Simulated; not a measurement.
# Collinear magnetic orders of GdZn

Wanted: the moments of GdZn and the energy of each order that was tried.

Main program and level: unnamed code; PBEsol with U = 6 eV on Gd f; plane-wave spin-polarised DFT, collinear, default PAW files, self-consistent single point.

### 1. Starting point

The structure is cubic, space group Pm-3m (No. 221). Conventional cell: a = 3.584 Å, b = 3.584 Å, c = 3.584 Å, α = 90.00°, β = 90.00°, γ = 90.00°. Nearest to Gd lie 8 Zn at 3.10 Å. Nearest to Zn lie 8 Gd at 3.10 Å. Farther neighbours are not listed.

Coordinates:

```cif
data_structure
_symmetry_space_group_name_H-M 'Pm-3m'
_symmetry_Int_Tables_number 221
_cell_length_a 3.5839
_cell_length_b 3.5839
_cell_length_c 3.5839
_cell_angle_alpha 90.000
_cell_angle_beta 90.000
_cell_angle_gamma 90.000
_cell_volume 46.03
loop_
_atom_site_label
_atom_site_type_symbol
_atom_site_symmetry_multiplicity
_atom_site_Wyckoff_symbol
_atom_site_fract_x
_atom_site_fract_y
_atom_site_fract_z
_atom_site_occupancy
Gd1 Gd 1 a 0.00000 0.00000 0.00000 1
Zn1 Zn 1 b 0.50000 0.50000 0.50000 1
```

### 2. Start 1: ferro +

The first start has every moment pointing the same way.

Contents of input.yaml:

```yaml
crystal:
  lattice:
    - [3.58385041, 0.0, 0.0]
    - [0.0, 3.58385041, 0.0]
    - [0.0, 0.0, 3.58385041]
  atoms:
    - { symbol: Gd, position: [0.0, 0.0, 0.0], spin: 7.0 }
    - { symbol: Zn, position: [0.5, 0.5, 0.5] }
magnetization:
  spin_polarized: true
kpoints:
  mp_grid: { grid: [12, 12, 12] }
hamiltonian:
  xc: pbesol
  hubbard:
    sites: [{ species: Gd, l: f, u_eff: 6.0 }]
    projectors: ortho-atomic
scf:
  occupations: { method: fermi_dirac, width: 0.1 }
  lower_state_search: "off"
checkpoint:
  write: ground.run
  compress: false
  write_wavefunctions: false
  write_every: 100000
```

Launch:

```console
$ dft run input.yaml --threads 4 --pin off --max-ram 8192MiB --backend cpu --events-out ev --progress --plain --runs-dir out
```

Numbers of over 12 decimals in the logs are rounded to 6 here.

What it wrote:

```text
Engine: dft, aarch64-unknown-linux-gnu
Pseudopotentials: kind: paw
Pseudopotential: Gd, paw, valence charge 18, recommended cutoff 420 eV (normal), Gd.paw
Pseudopotential: Zn, paw, valence charge 12, recommended cutoff 420 eV (normal), Zn.paw
Functional definition: PBEsol
  exchange = pbesol_x
  correlation = pbesol_c
Crystal: 2 atoms, lattice volume = 46.031 Å³
Basis set: ecut = 420 eV, 895 PW (Γ)
Bands: 23, of which v1, the nominal top of the filled ones, is band 15 counted from 1 (14 counted from 0)
Symmetry: 48 space group operations
Space group: Pm-3m (ITA 221), of the structure as read, at distance tolerance 3.6e-5 Å
Magnetic group: BNS 221.92 (UNI 1594), of the structure as read, at distance tolerance 3.6e-5 Å
k-points: 84 of 1728
Non-local potential: Gd, projectors of the file, l = 0: 3, l = 1: 2, l = 2: 2, l = 3: 3
Non-local potential: Zn, projectors of the file, l = 0: 2, l = 1: 2, l = 2: 3, l = 3: 1
PAW form: soft (Blöchl's): semilocal exchange-correlation on the pseudo side does not see the compensation charge
PAW frozen core: Gd, regenerated for the run's functional, and the local potential with it (the file was generated under x = pbe(κ = 0.804, μ = 0.219515), c = pbe(β = 0.066725))
PAW frozen core: Zn, regenerated for the run's functional, and the local potential with it (the file was generated under x = pbe(κ = 0.804, μ = 0.219515), c = pbe(β = 0.066725))
PAW one-centre angular grid: Gd, 590 points (default); XC on 64 Gauss nodes
PAW one-centre angular grid: Zn, 590 points (default); XC on 64 Gauss nodes
Initial density: superposition of atomic densities (chi_scale 0.1, normalization cell)
Starting moments: Σ|m| = 7 μB on 1 of 2 sites
Initial wavefunctions: pseudopotential atomic-orbital guess
Functional: x = pbesol(κ = 0.804, μ = 0.123457), c = pbesol(β = 0.046)
SCF iter   1: F=—  HF=-12507.202839 eV  |F-HF|=—  |Δ(HF+E_count)|=         —  Δρ=2.55e-1 (↑2.02e-1 ↓2.55e-1)  dr2=1.94e0  dr2_m=2.18e1  M=7.961 μB ∫|m|=7.968 μB  β_m=1.00  ethr=3.10e-3  ⟨swp⟩=5.5  Hψ=16875  notcnv=0
preconditioner: auto → Kerker (q_TF=auto, 2.540 Å⁻¹)  [metal: Δε(μ)=0.017 eV  Ē_g=11.628 eV  σ=0.100 eV  W_gap=0.04  n_scr=18 (ndim 8)  ℏωp=29.0 eV  f_vac=0.000  D(μ)=0.95/eV (n_scr^D=6)]
spin=Collinear: Kerker preconditioning applied to the charge; magnetization (m = ρ↑ − ρ↓) channel mixes plain (no charge-response kernel on spin).
SCF iter   2: F=—  HF=-12503.004518 eV  |F-HF|=—  |Δ(HF+E_count)|=    4.20e0  Δρ=3.58e-2 (↑1.09e-2 ↓3.58e-2)  dr2=6.27e-1  dr2_m=1.35e-1  M=7.800 μB ∫|m|=7.805 μB  β_m=0.30  ethr=3.10e-3  ⟨swp⟩=2.7  Hψ=9709  notcnv=0  defer=137
SCF iter   3: F=—  HF=-12506.533263 eV  |F-HF|=—  |Δ(HF+E_count)|=    3.53e0  Δρ=1.88e-2 (↑1.20e-2 ↓1.88e-2)  dr2=9.00e-2  dr2_m=8.63e-2  M=7.773 μB ∫|m|=7.777 μB  β_m=0.30  ethr=2.09e-3  ⟨swp⟩=2.3  Hψ=8386  notcnv=0  defer=129
SCF iter   4: F=—  HF=-12508.050804 eV  |F-HF|=—  |Δ(HF+E_count)|=    1.52e0  Δρ=1.13e-2 (↑1.13e-2 ↓1.08e-2)  dr2=1.91e-2  dr2_m=4.69e-2  M=7.748 μB ∫|m|=7.752 μB  β_m=1.00  ethr=3.00e-4  ⟨swp⟩=2.8  Hψ=8971  notcnv=0  defer=54
SCF iter   5: F=—  HF=-12508.659523 eV  |F-HF|=—  |Δ(HF+E_count)|=   6.09e-1  Δρ=3.92e-3 (↑3.92e-3 ↓2.22e-3)  dr2=8.29e-3  dr2_m=9.28e-4  M=7.703 μB ∫|m|=7.707 μB  β_m=0.30  ethr=6.35e-5  ⟨swp⟩=2.7  Hψ=8460  notcnv=0  defer=54
SCF iter   6: F=—  HF=-12509.041534 eV  |F-HF|=—  |Δ(HF+E_count)|=   3.82e-1  Δρ=2.94e-3 (↑2.94e-3 ↓2.03e-3)  dr2=5.56e-3  dr2_m=5.39e-4  M=7.695 μB ∫|m|=7.699 μB  β_m=0.30  ethr=2.76e-5  ⟨swp⟩=2.0  Hψ=7737  notcnv=0  defer=51
SCF iter   7: F=—  HF=-12509.228091 eV  |F-HF|=—  |Δ(HF+E_count)|=   1.87e-1  Δρ=1.12e-3 (↑1.12e-3 ↓9.39e-4)  dr2=8.43e-5  dr2_m=3.98e-4  M=7.689 μB ∫|m|=7.693 μB  β_m=0.30  ethr=1.85e-5  ⟨swp⟩=2.0  Hψ=6872  notcnv=0  defer=51
SCF iter   8: F=—  HF=-12509.323418 eV  |F-HF|=—  |Δ(HF+E_count)|=   9.53e-2  Δρ=9.54e-4 (↑9.54e-4 ↓9.46e-4)  dr2=7.27e-5  dr2_m=3.38e-4  M=7.684 μB ∫|m|=7.688 μB  β_m=0.30  ethr=2.81e-7  ⟨swp⟩=2.6  Hψ=7939  notcnv=0  defer=52
SCF iter   9: F=—  HF=-12509.371986 eV  |F-HF|=—  |Δ(HF+E_count)|=   4.86e-2  Δρ=1.12e-3 (↑1.12e-3 ↓7.35e-4)  dr2=1.31e-4  dr2_m=3.35e-4  M=7.680 μB ∫|m|=7.683 μB  β_m=0.30  ethr=2.42e-7  ⟨swp⟩=3.1  Hψ=8701  notcnv=0  defer=55
SCF iter  10: F=—  HF=-12509.395491 eV  |F-HF|=—  |Δ(HF+E_count)|=   2.35e-2  Δρ=7.26e-4 (↑7.22e-4 ↓7.26e-4)  dr2=7.65e-6  dr2_m=2.18e-4  M=7.677 μB ∫|m|=7.681 μB  β_m=0.30  ethr=2.42e-7  ⟨swp⟩=2.5  Hψ=6756  notcnv=0  defer=66
SCF iter  11: F=—  HF=-12509.407413 eV  |F-HF|=—  |Δ(HF+E_count)|=   1.19e-2  Δρ=6.54e-4 (↑5.48e-4 ↓6.54e-4)  dr2=5.03e-6  dr2_m=1.52e-4  M=7.675 μB ∫|m|=7.679 μB  β_m=0.30  ethr=2.55e-8  ⟨swp⟩=3.3  Hψ=8096  notcnv=0  defer=68
SCF iter  12: F=—  HF=-12509.413292 eV  |F-HF|=—  |Δ(HF+E_count)|=   5.88e-3  Δρ=5.74e-4 (↑5.74e-4 ↓5.12e-4)  dr2=1.83e-6  dr2_m=1.24e-4  M=7.673 μB ∫|m|=7.677 μB  β_m=0.30  ethr=1.68e-8  ⟨swp⟩=2.6  Hψ=7926  notcnv=0  defer=69
SCF iter  13: F=—  HF=-12509.416264 eV  |F-HF|=—  |Δ(HF+E_count)|=   2.97e-3  Δρ=4.76e-4 (↑4.76e-4 ↓4.18e-4)  dr2=1.43e-6  dr2_m=8.42e-5  M=7.672 μB ∫|m|=7.676 μB  β_m=0.30  ethr=6.10e-9  ⟨swp⟩=3.0  Hψ=7211  notcnv=0  defer=74
SCF iter  14: F=—  HF=-12509.417768 eV  |F-HF|=—  |Δ(HF+E_count)|=   1.50e-3  Δρ=3.88e-4 (↑3.88e-4 ↓3.37e-4)  dr2=1.32e-6  dr2_m=5.53e-5  M=7.671 μB ∫|m|=7.675 μB  β_m=0.30  ethr=4.77e-9  ⟨swp⟩=2.2  Hψ=6410  notcnv=0  defer=74
SCF iter  15: F=—  HF=-12509.418517 eV  |F-HF|=—  |Δ(HF+E_count)|=   7.49e-4  Δρ=2.85e-4 (↑2.62e-4 ↓2.85e-4)  dr2=2.09e-7  dr2_m=3.16e-5  M=7.671 μB ∫|m|=7.674 μB  β_m=0.30  ethr=4.40e-9  ⟨swp⟩=2.5  Hψ=6932  notcnv=0  defer=74
Mixer restart at iter 15: flushing history
spin-set hold released at iteration 15 (site moments contracting): the magnetisation degrees of freedom join the quasi-Newton model from the next iteration; the mixer history was flushed
SCF iter  16: F=—  HF=-12509.418893 eV  |F-HF|=—  |Δ(HF+E_count)|=   3.76e-4  Δρ=2.25e-4 (↑2.12e-4 ↓2.25e-4)  dr2=7.00e-8  dr2_m=2.01e-5  M=7.670 μB ∫|m|=7.673 μB  β_m=0.65  ethr=3.33e-10  ⟨swp⟩=4.0  Hψ=10453  notcnv=0
SCF iter  17: F=—  HF=-12509.419274 eV  |F-HF|=—  |Δ(HF+E_count)|=   3.81e-4  Δρ=4.80e-5 (↑4.80e-5 ↓3.45e-5)  dr2=1.25e-7  dr2_m=7.05e-7  M=7.668 μB ∫|m|=7.672 μB  β_m=0.82  ethr=2.33e-10  ⟨swp⟩=4.6  Hψ=12297  notcnv=0
SCF iter  18: F=-12509.419275 eV  HF=-12509.419275 eV  |F-HF|=2.83e-8  |Δ(HF+E_count)|=   4.74e-7  Δρ=1.03e-5 (↑1.03e-5 ↓9.22e-6)  dr2=9.34e-9  dr2_m=3.86e-8  M=7.668 μB ∫|m|=7.671 μB  ethr=2.33e-10  ⟨swp⟩=1.3  Hψ=11116  notcnv=0
SCF 1 converged in 18 iterations: F = -12509.419275 eV  dr2 = 9.34e-9
  greatest PAW one-centre occupation: 0.999 electrons in one spin orbital (limit 2), on the Gd atom at site 0 (counted from 0), in its partial waves of l = 0
SCF converged after 18 iterations
Magnetization: 7.6679 μB (18.8340 up, 11.1660 down)
Absolute magnetization: 7.6733 μB (∫|ρ↑−ρ↓|, with the PAW one-centre terms)
Spin contamination: 0.0136 ħ² per cell (⟨S²⟩ above its minimum at these occupations)
Per-site moments (μB) at R_I (Å): [(7.274081, 1.280279), (0.046869, 1.280279)]
Free energy (F): -12509.419275 eV
Harris-Foulkes:  -12509.419275 eV  (|F-HF|=2.83e-8)
Internal energy: -12509.374360 eV  (E = F + TS)
E sigma→0 (E₀):  -12509.396817 eV
Entropy (-TS):   -0.044915 eV (-22.458 meV/atom)
Fermi energy:    12.232892 eV
--- Per-component energies (eV) ---
  E_band       = 11.292485
  E_kinetic    = 537.279928
  E_local      = -3559.957662  (includes V_loc(G=0)·N_el)
  E_nonlocal   = 897.502657
  E_hartree    = 1478.083728
  E_xc         = -369.227123
  E_vxc        = -307.228306  (∫ρ·V_xc dr)
  E_hubbard    = 0.064375  (on-site DFT+U / exact-exchange correction)
  E_vhub       = -20.896569  (the Hubbard potential's part of the band-sum identity)
  E_paw        = -8130.988697  (= ΣΔE_a)
  E_vpaw       = -491.578322  (= ΣTr[D̂ρ^β])
  E_aug_tail   = -0.000357  (compensation charges beyond the density's cutoff)
  E_ewald      = -3363.589732
  E_core_change = 1.458526  (= ΣΔE_core)
  E_smearing   = -0.044915  (= −TS)
  E_closure    = 0.000000  (closes the sum)
  Σ components = -12509.419275   (vs F -12509.419275, Δ=0.00e0)
Occupation matrices written to <dir>
```

Run time: 5 s. Hardware: 4 threads of Arm Neoverse V1, shared host; peak memory 0.46 GiB.

The column dr2 measures how far the density is from self-consistency, as an energy; F and HF (Harris–Foulkes) agree once it is small.

Site moment by atom:

| atom | site moment (μB) |
| --- | --- |
| Gd1 | 7.27 |
| Zn2 | 0.05 |

The run ends ferromagnetic, with moments up to 7.27 μB.

### 3. Start 2: antiferro q=(1/2,1/2,1/2) +−

Wavevectors q are in fractions of the reciprocal vectors of the first cell as typed.

Now an order with opposed moments, at the same cutoff and smearing.

The cell is doubled to 4 atoms to hold this order.

input.yaml, the sections that differ from step 2:

```yaml
crystal:
  lattice:
    - [7.16770082, 0.0, 0.0]
    - [3.58385041, 3.58385041, 0.0]
    - [3.58385041, 0.0, 3.58385041]
  atoms:
    - { symbol: Gd, position: [0.0, 0.0, 0.0], spin: 7.0 }
    - { symbol: Gd, position: [0.5, 0.0, 0.0], spin: -7.0 }
    - { symbol: Zn, position: [0.75, 0.5, 0.5] }
    - { symbol: Zn, position: [0.25, 0.5, 0.5] }
kpoints:
  mp_grid: { grid: [6, 12, 12] }
# magnetization, hamiltonian, scf, checkpoint: as in step 2
```

What it wrote:

```text
[...]
Crystal: 4 atoms, lattice volume = 92.062 Å³
Basis set: ecut = 420 eV, 1807 PW (Γ)
Bands: 45, of which v1, the nominal top of the filled ones, is band 30 counted from 1 (29 counted from 0)
[... 1 set-up line as in the run before ...]
[...]
k-points: 44 of 864
[...]
Starting moments: Σ|m| = 14 μB on 2 of 4 sites
Starting magnetic order: antiferromagnet; a translation exchanges its spin sublattices: spin-degenerate at every k-point
[...]
SCF iter   1: F=—  HF=-25014.366282 eV  |F-HF|=—  |Δ(HF+E_count)|=         —  Δρ=2.30e-1 (↑2.30e-1 ↓2.30e-1)  dr2=3.89e0  dr2_m=4.37e1  M=0.000 μB ∫|m|=14.981 μB  β_m=1.00  ethr=3.10e-3  ⟨swp⟩=6.0  Hψ=7930  notcnv=0  defer=25
[...]
SCF iter   9: F=—  HF=-25018.618578 eV  |F-HF|=—  |Δ(HF+E_count)|=   9.48e-2  Δρ=6.22e-4 (↑6.22e-4 ↓6.22e-4)  dr2=2.25e-4  dr2_m=2.59e-4  M=0.000 μB ∫|m|=14.579 μB  β_m=0.30  ethr=2.12e-7  ⟨swp⟩=3.7  Hψ=5083  notcnv=0  defer=10
[...]
spin-set hold released at iteration 9 (settled: charge residual and site-moment steps within their bounds): the magnetisation degrees of freedom join the quasi-Newton model from the next iteration; the mixer history was flushed
SCF iter  10: F=—  HF=-25018.664243 eV  |F-HF|=—  |Δ(HF+E_count)|=   4.57e-2  Δρ=4.94e-4 (↑4.94e-4 ↓4.94e-4)  dr2=2.19e-5  dr2_m=2.00e-4  M=0.000 μB ∫|m|=14.577 μB  β_m=0.65  ethr=2.12e-7  ⟨swp⟩=3.0  Hψ=3504  notcnv=0  defer=10
[...]
SCF iter  16: F=-25018.710451 eV  HF=-25018.710451 eV  |F-HF|=5.57e-10  |Δ(HF+E_count)|=   1.50e-8  Δρ=9.62e-7 (↑9.62e-7 ↓9.62e-7)  dr2=1.66e-9  dr2_m=1.59e-10  M=0.000 μB ∫|m|=14.569 μB  ethr=3.21e-11  ⟨swp⟩=1.7  Hψ=5625  notcnv=0
SCF 1 converged in 16 iterations: F = -25018.710451 eV  dr2 = 1.66e-9
[...]
SCF converged after 16 iterations
an eigenvalue changed by more than its tolerance at an iteration that met the thresholds in force, so the SCF went on 1 time: the last check found none over its tolerance
Magnetization: 0.0000 μB (30.0000 up, 30.0000 down)
Absolute magnetization: 14.5716 μB (∫|ρ↑−ρ↓|, with the PAW one-centre terms)
[...]
Per-site moments (μB) at R_I (Å): [(7.138387, 1.280279), (-7.138387, 1.280279), (3.882934059745891e-17, 1.280279), (-3.8829340597459025e-17, 1.280279)]
Free energy (F): -25018.710451 eV
[...]
Internal energy: -25018.571842 eV  (E = F + TS)
E sigma→0 (E₀):  -25018.641147 eV
Entropy (-TS):   -0.138608 eV (-34.652 meV/atom)
Fermi energy:    12.287062 eV
[...]
Occupation matrices written to <dir>
```

Wall time 6.6 s (4 threads); peak memory 0.66 GiB; 25 s of CPU time.

Site moment by atom:

| atom | site moment (μB) |
| --- | --- |
| Gd1 | 7.14 |
| Gd2 | -7.14 |
| Zn3 | 0.00 |
| Zn4 | 0.00 |

The run ends antiferromagnetic, with moments up to 7.14 μB, 32.0 meV an atom above the first run in free energy.

### 4. Order 3, typed as antiferro q=(0,0,1/2) +−

A self-consistent run from these starting moments shows which magnetic state they lead to.

The cell is doubled to 4 atoms to hold this order.

This run holds the same structure in another cell (a 7.168 → 3.584 Å, b 5.068 → 3.584 Å, c 5.068 → 7.168 Å, α 60.0 → 90.0°, β 45.0 → 90.0°, γ 45.0 → 90.0°).

input.yaml, the sections that differ from step 3:

```yaml
crystal:
  lattice:
    - [3.58385041, 0.0, 0.0]
    - [0.0, 3.58385041, 0.0]
    - [0.0, 0.0, 7.16770082]
  atoms:
    - { symbol: Gd, position: [0.0, 0.0, 0.0], spin: 7.0 }
    - { symbol: Gd, position: [0.0, 0.0, 0.5], spin: -7.0 }
    - { symbol: Zn, position: [0.5, 0.5, 0.25] }
    - { symbol: Zn, position: [0.5, 0.5, 0.75] }
kpoints:
  mp_grid: { grid: [12, 12, 6] }
# magnetization, hamiltonian, scf, checkpoint: as in step 3
```

What it wrote:

```text
[...]
Crystal: 4 atoms, lattice volume = 92.062 Å³
Basis set: ecut = 420 eV, 1779 PW (Γ)
Bands: 45, of which v1, the nominal top of the filled ones, is band 30 counted from 1 (29 counted from 0)
Symmetry: 16 space group operations
[...]
k-points: 112 of 864
[...]
Starting moments: Σ|m| = 14 μB on 2 of 4 sites
[...]
Per-site moments (μB) at R_I (Å): [(7.226049, 1.280279), (-7.226049, 1.280279), (-1.439137315253528e-16, 1.280279), (1.326629615853584e-16, 1.280279)]
Free energy (F): -25018.785378 eV
[...]
Internal energy: -25018.663442 eV  (E = F + TS)
E sigma→0 (E₀):  -25018.724410 eV
Entropy (-TS):   -0.121936 eV (-30.484 meV/atom)
Fermi energy:    12.259646 eV
[...]
Occupation matrices written to <dir>
[key lines of the parts left out:]
SCF converged after 19 iterations
Magnetization: 0.0000 μB (30.0000 up, 30.0000 down)
```

Run time: 15 s. Hardware: 4 threads; peak memory 0.96 GiB.

Site moment by atom:

| atom | site moment (μB) |
| --- | --- |
| Gd1 | 7.23 |
| Gd2 | -7.23 |
| Zn3 | 0.00 |
| Zn4 | 0.00 |

The run ends antiferromagnetic, with moments up to 7.23 μB, 13.3 meV an atom above the first run in free energy.

### 5. Run 4 (antiferro q=(0,1/2,1/2) +−)

A self-consistent run from these starting moments shows which magnetic state they lead to.

The cell is doubled to 4 atoms to hold this order.

This run holds the same structure in another cell (b 3.584 → 7.168 Å, c 7.168 → 5.068 Å, α 90.0 → 45.0°).

input.yaml, the sections that differ from step 4:

```yaml
crystal:
  lattice:
    - [3.58385041, 0.0, 0.0]
    - [0.0, 7.16770082, 0.0]
    - [0.0, 3.58385041, 3.58385041]
  atoms:
    - { symbol: Gd, position: [0.0, 0.0, 0.0], spin: 7.0 }
    - { symbol: Gd, position: [0.0, 0.5, 0.0], spin: -7.0 }
    - { symbol: Zn, position: [0.5, 0.0, 0.5] }
    - { symbol: Zn, position: [0.5, 0.5, 0.5] }
kpoints:
  mp_grid: { grid: [12, 6, 12] }
# magnetization, hamiltonian, scf, checkpoint: as in step 4
```

What it wrote:

```text
[...]
Crystal: 4 atoms, lattice volume = 92.062 Å³
Basis set: ecut = 420 eV, 1783 PW (Γ)
Bands: 45, of which v1, the nominal top of the filled ones, is band 30 counted from 1 (29 counted from 0)
[... 1 set-up line as in the run before ...]
[...]
k-points: 112 of 864
[...]
Starting moments: Σ|m| = 14 μB on 2 of 4 sites
[...]
Per-site moments (μB) at R_I (Å): [(7.203441, 1.280279), (-7.203441, 1.280279), (-4.018954795232653e-16, 1.280279), (4.018954795232653e-16, 1.280279)]
Free energy (F): -25018.751460 eV
[...]
Internal energy: -25018.608234 eV  (E = F + TS)
E sigma→0 (E₀):  -25018.679847 eV
Entropy (-TS):   -0.143226 eV (-35.807 meV/atom)
Fermi energy:    12.284140 eV
[...]
Occupation matrices written to <dir>
[key lines of the parts left out:]
SCF converged after 20 iterations
Magnetization: 0.0000 μB (30.0000 up, 30.0000 down)
```

Run time: 16 s. Hardware: 4 threads; peak memory 0.97 GiB; 62 s of CPU time.

The run ends antiferromagnetic, with moments up to 7.20 μB, 21.8 meV an atom above the first run in free energy.

### 6. Energies of the orders

Lowest of the starts tried; no proof of the ground state. Ranking, by row:

| typed order | final state | order kept | energy over the lowest (meV an atom) | energy (meV a magnetic atom) | largest moment (μB) | net moment (μB a cell) | atoms |
| --- | --- | --- | --- | --- | --- | --- | --- |
| ferro + | ferromagnetic | yes | 0 | 0 | 7.274 | 7.668 | 2 |
| antiferro q=(0,0,1/2) +- | antiferromagnetic | yes | 13.29 | 26.59 | 7.226 | 0 | 4 |
| antiferro q=(0,1/2,1/2) +- | antiferromagnetic | yes | 21.77 | 43.55 | 7.203 | 0 | 4 |
| antiferro q=(1/2,1/2,1/2) +- | antiferromagnetic | yes | 32.02 | 64.05 | 7.138 | 0 | 4 |

### 7. Check by the couplings

Couplings from a run on the lowest state (constrained moments), the nearest shells, then any above a tenth of the largest J:

| pair | distance (Å) | mean J (meV) | range within the shell (meV) |
| --- | --- | --- | --- |
| Gd–Gd | 3.58 | 3.05 | 0 |
| Gd–Gd | 5.07 | -0.251 | 0 |
| Gd–Gd | 6.21 | 0.133 | 0 |
| Gd–Gd | 7.17 | 0.0699 | 0 |
| Gd–Gd | 8.01 | 0.141 | 0 |
| Gd–Gd | 8.78 | 0.0719 | 0 |
| Gd–Gd | 10.14 | 0.168 | 0 |
| Gd–Gd | 10.75 | -0.00220 | 0.18 |

With E = −Σ J e·e over ordered pairs, summed pair by pair out to 11.33 Å, the orders cost (meV a magnetic atom):

| typed order | self-consistent | from the couplings |
| --- | --- | --- |
| ferro + | 0.0 | 0.0 |
| antiferro q=(0,0,1/2) +- | 26.6 | 15.8 |
| antiferro q=(0,1/2,1/2) +- | 43.5 | 28.1 |
| antiferro q=(1/2,1/2,1/2) +- | 64.0 | 45.4 |

### 8. What came out

| Property | Result |
| --- | --- |
| lowest state found | ferromagnetic (typed ferro +) |
| largest site moment in that state | 7.27 μB |
| net moment a cell in that state | 7.67 μB |
| next state | antiferromagnetic, 26.6 meV a magnetic atom higher |

**Reading.** Of the runs that finished, the ferromagnetic state from the start «ferro +» lies lowest, with moments up to 7.27 μB, 27 meV a magnetic atom below the next, an antiferromagnetic state. The moments on Gd change by no more than 2 % between the orders, so they keep their size. The couplings rank the orders as the self-consistent runs do; the largest miss is 18.7 meV, on an order at 64.0 meV. These are free energies at a smearing of 0.1 eV; extrapolated to zero width the step to the next state is 34.6 meV a magnetic atom.

What this leaves open: Only free energies at a smearing of 0.1 eV are compared; with states at the Fermi level the differences shift at zero width. Only 4 distinct end states were reached, which is no proof of the ground state: further patterns and wavevectors are not in the ranking. The cell is a computed entry of a database, at its computed volume; whether it is the phase that this substance takes at low temperature was not checked, so the results belong to this structure alone. The program's own search for lower states was off in the run that this rests on. The 4f shell is half filled, so it carries no orbital moment to first order.

[Logs and program files are shortened in this print: banners, set-up blocks, solver, clock and traceback lines can be left out without a mark of their own.]

[Logs are printed without paths, hosts, clocks, repeated set-up lines and the standing remarks that a program may print on its own settings, such as how far it seeks lower states.]

[Hosts, paths, dates, database ids (printed as entryN), source tags and the programs' standing remarks are cut or masked in the printed files.]

[Where a cell is said to come from a database of computed structures, the database is the Materials Project.]
